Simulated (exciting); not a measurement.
# Electron–core-hole interaction in the S K spectrum of RbScS2, part 2 of 2

How far do the exchange and direct terms reshape the S K edge of RbScS2?

exciting sodium; X-ray absorption, core-level Bethe-Salpeter equation, exchange and statically screened direct term, Tamm-Dancoff, all-electron LAPW+lo PBEsol.

So far. Step 7 (Direct term alone): Maxima (height): 1.2 eV (1.00), 5.0 eV (1.00), 12.5 eV (0.33) and 16.6 eV (0.46). The spectrum is that of the singlet run within 1 %. Step 8 (Another input): Wall time by task: scrgeneigvec 7 s, scrwritepmat 2.8 s, screen 26 s, scrcoulint 7.8 min, bse 11 s.

## 9. Ground state with other settings

Level of this step: all-electron LAPW+lo DFT, PBEsol, ZORA valence, Dirac core, self-consistent field (exciting).

In this try the input is made faulty on purpose, to show what that does.

input.xml

```
<input>
  <title>RbScS2</title>
  <structure speciespath="." autormt="false" epslat="1.0e-5">
    <crystal>
      <basevect>3.6187310417 2.0892753411 14.2712116906</basevect>
      <basevect>-3.6187310417 2.0892753411 14.2712116906</basevect>
      <basevect>0.0000000000 -4.1785506821 14.2712116906</basevect>
    </crystal>
    <species speciesfile="Rb.xml" rmt="2.464">
      <atom coord="0.0000000000 0.0000000000 0.0000000000"/>
    </species>
    <species speciesfile="Sc.xml" rmt="2.300">
      <atom coord="0.5000000000 0.5000000000 0.5000000000"/>
    </species>
    <species speciesfile="S.xml" rmt="2.300">
      <atom coord="0.7718900000 0.7718900000 0.7718900000"/>
      <atom coord="0.2281100000 0.2281100000 0.2281100000"/>
    </species>
  </structure>
  <groundstate do="fromscratch" xctype="GGA_PBE_SOL" ngridk="3 3 3" rgkmax="3.5" gmaxvr="14" nempty="8" swidth="0.001" maxscl="100" epsengy="1e-5"/>
</input>
```

SPECIES.xml, added lines

```
<lo l="L">  <!-- L = 0, 1, 2 -->
  <wf matchingOrder="0" trialEnergy="0.1500" searchE="false"/>
  <wf matchingOrder="1" trialEnergy="0.1500" searchE="false"/>
  <wf matchingOrder="0" trialEnergy="0.9000" searchE="false"/>
</lo>
```

Started as:

```sh
OMP_NUM_THREADS=1 mpirun -n 2 exciting
```

Numbers of over 12 decimals in the logs are rounded to 6 here.

Output:

```text
EXCITING SODIUM started
********************************************************************************
* Ground-state run starting from atomic densities                              *
********************************************************************************
+ Starting initialization                                                      +
[... lattice and species ...]
 Spin treatment                             :    spin-unpolarised
 Number of Bravais lattice symmetries       :      12
[...]
+ Self-consistent loop stopped                                                 +
 STATE.OUT is written
********************************************************************************
* Groundstate module stopped                                                   *
********************************************************************************
 Total time spent (seconds)                 :        29.70
- CAUTION! Warnings have been written in file WARNING.OUT !                    -
| EXCITING SODIUM stopped                                                      =
[key lines of the parts left out:]
Total energy                               :     -4539.43731739
Fermi energy                               :         0.15890256
```

Run time: 32 s. Hardware: 2 MPI ranks of Arm Neoverse V2, shared host.

Against the second ground state the total energy moves by 6218 meV an atom and the gap by 0.97 eV.

## 10. A changed run

Changes to input.xml since step 9:

```diff
@@ -19,3 +19,20 @@
   </structure>
-  <groundstate do="fromscratch" xctype="GGA_PBE_SOL" ngridk="3 3 3" rgkmax="3.5" gmaxvr="14" nempty="8" swidth="0.001" maxscl="100" epsengy="1e-5"/>
+  <groundstate do="skip" xctype="GGA_PBE_SOL" ngridk="3 3 3" rgkmax="3.5" gmaxvr="14" nempty="8" swidth="0.001" maxscl="100" epsengy="1e-5"/>
+  <xs xstype="BSE" ngridk="3 3 3" ngridq="3 3 3" vkloff="0.097 0.273 0.493" rgkmax="3.5" nempty="47" gqmax="3" lmaxapwwf="5" lmaxemat="2" broad="0.01654" tevout="true">
+    <energywindow intv="87.691 89.308" points="439"/>
+    <screening screentype="full" nempty="73"/>
+    <BSE xas="true" xasspecies="3" xasatom="1" xasedge="K" bsetype="singlet" nstlxas="1 43"/>
+    <qpointset>
+      <qpoint>0 0 0</qpoint>
+    </qpointset>
+    <plan>
+      <doonly task="xsgeneigvec"/>
+      <doonly task="writepmatxs"/>
+      <doonly task="scrgeneigvec"/>
+      <doonly task="scrwritepmat"/>
+      <doonly task="screen"/>
+      <doonly task="scrcoulint"/>
+      <doonly task="exccoulint"/>
+    </plan>
+  </xs>
 </input>
```

Started as:

```sh
OMP_NUM_THREADS=1 mpirun -n 2 exciting
```

Output:

```text
| EXCITING SODIUM started for task xsgeneigvec ( 301)                          =
One-shot GS runs for BSE calculations
One-shot GS runs for k+qmt/2 grids
Info(xsgeneigvec): Generating eigenvectors for Q-point      1
Info(xsgeneigvec): Generation of eigenvectors finished
| EXCITING SODIUM started for task writepmatxs ( 320)                          =
Info(writepmatxs): Momentum matrix elements finished
| EXCITING SODIUM started for task scrgeneigvec ( 401)                         =
One-shot GS runs for BSE calculations
One-shot GS runs for k+qmt/2 grids
Info(xsgeneigvec): Generating eigenvectors for Q-point      1
Using screening GS parameters.
Info(xsgeneigvec): Generation of eigenvectors finished
| EXCITING SODIUM started for task scrwritepmat ( 420)                         =
Info(writepmatxs): Momentum matrix elements finished
Info(scrwritepmat): Momentum matrix elements for screening finished
| EXCITING SODIUM started for task screen ( 430)                               =
Info(screenlauncher): Calculating screening for unshifted q-grid.
Info(screenlauncher): Number of q points:       6
Info(screenlauncher): lowest (partially)  unoccupied state:     17
Info(screenlauncher): highest (partially) occupied state  :     16
Info(screenlauncher): number of occupied states considered:   16
Info(screenlauncher): number of unoccupied states considered:   74
Info(screenlauncher): Starting loop over q-points
Info(screenlauncher): Screening for unshifted q-grid finished
Info(screenlauncher): Screening finished
| EXCITING SODIUM started for task scrcoulint ( 440)                           =
Info(scrcoulintlauncher): Setting up screened Coulomb interaction matrix W.
Info(scrcoulintlauncher): Using momentum transfer vectors from list :   1 to  1
Info(scrcoulintlauncher): Calculating screened Coulomb interaction matrix W
Info(scrcoulintlauncher): Momentum transfer list index: iqmt=  1
Info(scrcoulintlauncher): Momentum transfer: vqmtl=   0.000   0.000   0.000
Info(scrcoulintlauncher): Calculating RR block of W
Info(scrcoulint): Inspecting occupations...
Info(setranges_modxs): Number of non-reduced k-points:       27
Info(setranges_modxs): Number of states considered:       64
Info(setranges_modxs): Number of (partially) occupied states:       10
Info(setranges_modxs): Highest (partially) occupied states:       16
Info(setranges_modxs): Number of (partially) unoccupied states:       48
Info(setranges_modxs): Lowest (partially) unoccupied states:       17
Info(scrcoulint): Selecting transitions...
Info(select_transitions): Inspecting transitions in the  band interval:
  lowest occupied state:   1
  highest occupied state:   2
  lowest unoccupied state:  17
  highest unoccupied state:  59
  Opening gap with a scissor of:      0.000/H      0.000/eV
Info(select_transitions): Number of participating transitions:    2322
Info(scrcoulint): Size of file SCCLI will be about     0.041659 GB
Info(scrcoulint): Using q-grid
Info(scrcoulint): Number of reduced q-points:      6
Info(scrcoulint): Number of non-reduced q-points:     27
Info(scrcoulint): Calculating W(G1,G2,qr) fourier coefficients
Info(scrcoulint): Calculating W matrix elements
Info(scrcoulintlauncher): Screened coulomb interaction finished for iqmt=   1
| EXCITING SODIUM started for task exccoulint ( 441)                           =
Info(exccoulintlauncher): Setting up exchange interaction matrix V.
Info(exccoulintlauncher): Using momentum transfer vectors from list :   1 to  1
Info(exccoulintlauncher):Calculating exchange interaction matrix V
Info(exccoulintlauncher): Momentum transfer list index: iqmt=  1
Info(exccoulintlauncher): Momentum transfer: vqmtl=   0.000   0.000   0.000
Info(exccoulintlauncher): Calculating RR block of V
Info(exccoulint): Inspecting occupations...
Info(setranges_modxs): Number of non-reduced k-points:       27
Info(setranges_modxs): Number of states considered:       64
Info(setranges_modxs): Number of (partially) occupied states:       10
Info(setranges_modxs): Highest (partially) occupied states:       16
Info(setranges_modxs): Number of (partially) unoccupied states:       48
Info(setranges_modxs): Lowest (partially) unoccupied states:       17
Info(exccoulint): Selecting transitions...
Info(select_transitions): Inspecting transitions in the  band interval:
  lowest occupied state:   1
  highest occupied state:   2
  lowest unoccupied state:  17
  highest unoccupied state:  59
  Opening gap with a scissor of:      0.000/H      0.000/eV
Info(select_transitions): Number of participating transitions:    2322
Info(exccoulint): Size of file EXCLI will be about     0.041659 GB
(init2/xs): input%xs%gqmax >= gkmax:    3.000000000       1.521739130    
Warning(init2/xs): input%xs%gqmax >= gkmax:    3.000000000       1.521739130    
Warning(init2/xs): input%xs%gqmax >= gkmax:    3.000000000       1.521739130    
Warning(init2/xs): input%xs%gqmax >= gkmax:    3.000000000       1.521739130    
Warning(init2/xs): input%xs%gqmax >= gkmax:    3.000000000       1.521739130    
Warning(init2offs/xs): input%xs%gqmax >= gkmax:    3.000000000       1.521739130    
Warning(init2offs/xs): input%xs%gqmax >= gkmax:    3.000000000       1.521739130    
Warning(init2offs/xs): input%xs%gqmax >= gkmax:    3.000000000       1.521739130    
Warning(init2offs/xs): input%xs%gqmax >= gkmax:    3.000000000       1.521739130    
Warning(init2/xs): input%xs%gqmax >= gkmax:    3.000000000       1.521739130    
Warning(init2/xs): input%xs%gqmax >= gkmax:    3.000000000       1.521739130
```

The job ended after 15 min (2 MPI ranks).

The run was cut off at its time limit.

What this input changed: basis cutoff rgkmax from 7 to 3.5.

## 11. The levels of theory side by side

```
      level  curve passes 0.15 (eV)  highest maximum (eV)  its height
         IP                     0.1                   8.9        0.91
        RPA                     0.1                   8.9        0.91
direct only                    -1.6                   5.0        1.00
    singlet                    -1.6                   5.0        1.00
```

```
E (eV)    IP   RPA  direct only  singlet
  -5.0  0.01  0.01         0.02     0.02
  -4.0  0.01  0.01         0.03     0.03
  -3.0  0.02  0.02         0.05     0.05
  -2.0  0.03  0.03         0.10     0.10
  -1.0  0.05  0.05         0.39     0.38
   0.0  0.14  0.14         0.75     0.75
   1.0  0.32  0.32         0.93     0.93
   2.0  0.43  0.43         0.63     0.63
   3.0  0.57  0.57         0.52     0.52
   4.0  0.37  0.37         0.65     0.64
   5.0  0.41  0.41         1.00     1.00
   6.0  0.59  0.59         0.92     0.92
   7.0  0.74  0.74         0.82     0.82
   8.0  0.85  0.85         0.66     0.66
   9.0  0.91  0.91         0.43     0.43
  10.0  0.67  0.67         0.30     0.30
  11.0  0.46  0.46         0.31     0.31
  12.0  0.43  0.43         0.33     0.33
  13.0  0.39  0.39         0.30     0.30
  14.0  0.37  0.37         0.29     0.29
  15.0  0.34  0.34         0.35     0.35
  16.0  0.41  0.41         0.42     0.42
  17.0  0.50  0.50         0.44     0.44
  18.0  0.59  0.59         0.36     0.36
  19.0  0.49  0.49         0.31     0.31
  20.0  0.49  0.49         0.28     0.28
```

## 12. Summary of results

```
absorber and edge   : S K, atom 3
surroundings        : 3 Sc at 2.61 Å and 3 Rb at 3.25 Å (distorted octahedral, site symmetry 3m)
first bright state  : -0.89 eV from the Kohn–Sham onset, on this mesh
highest maximum     : 5.0 eV
cost of the BSE run : 22 min on 2 MPI ranks of Arm Neoverse V2, shared host; the last task ran on as many threads
```

What this shows: Is a core exciton bound? Yes on this mesh: the first bright state (over 5 % of the brightest) lies at -0.89 eV from the Kohn–Sham onset. Exchange alone changes the independent-particle spectrum by 0.1 % r.m.s. Leaving exchange out of the full kernel changes the spectrum by 0.1 % r.m.s. A mesh of 27 points doesn't converge binding energies, and fine structure above the first lines is partly noise of the mesh. Exchange and the short-range direct term aren't converged in the kernel cutoff. The zero comes from the shifted mesh, which comes near the band minimum without meeting it. The Kohn–Sham onset, 2395 eV, is no photon energy (tabulated edge of the element: 2472 eV): the scale needs a rigid shift. Bands and screening come from semilocal DFT, whose small gap overscreens. Vibrations and energy-dependent lifetimes are left out. The structure is a published determination, not relaxed.

[Banner, clock and machine lines of the logs are left out without a mark of their own.]

[Logs are printed without paths, hosts, clocks, repeated set-up lines and the standing remarks that a program may print on its own settings, such as how far it seeks lower states.]

[Hosts, paths, dates, database ids (printed as entryN), source tags and the programs' standing remarks are cut or masked in the printed files.]
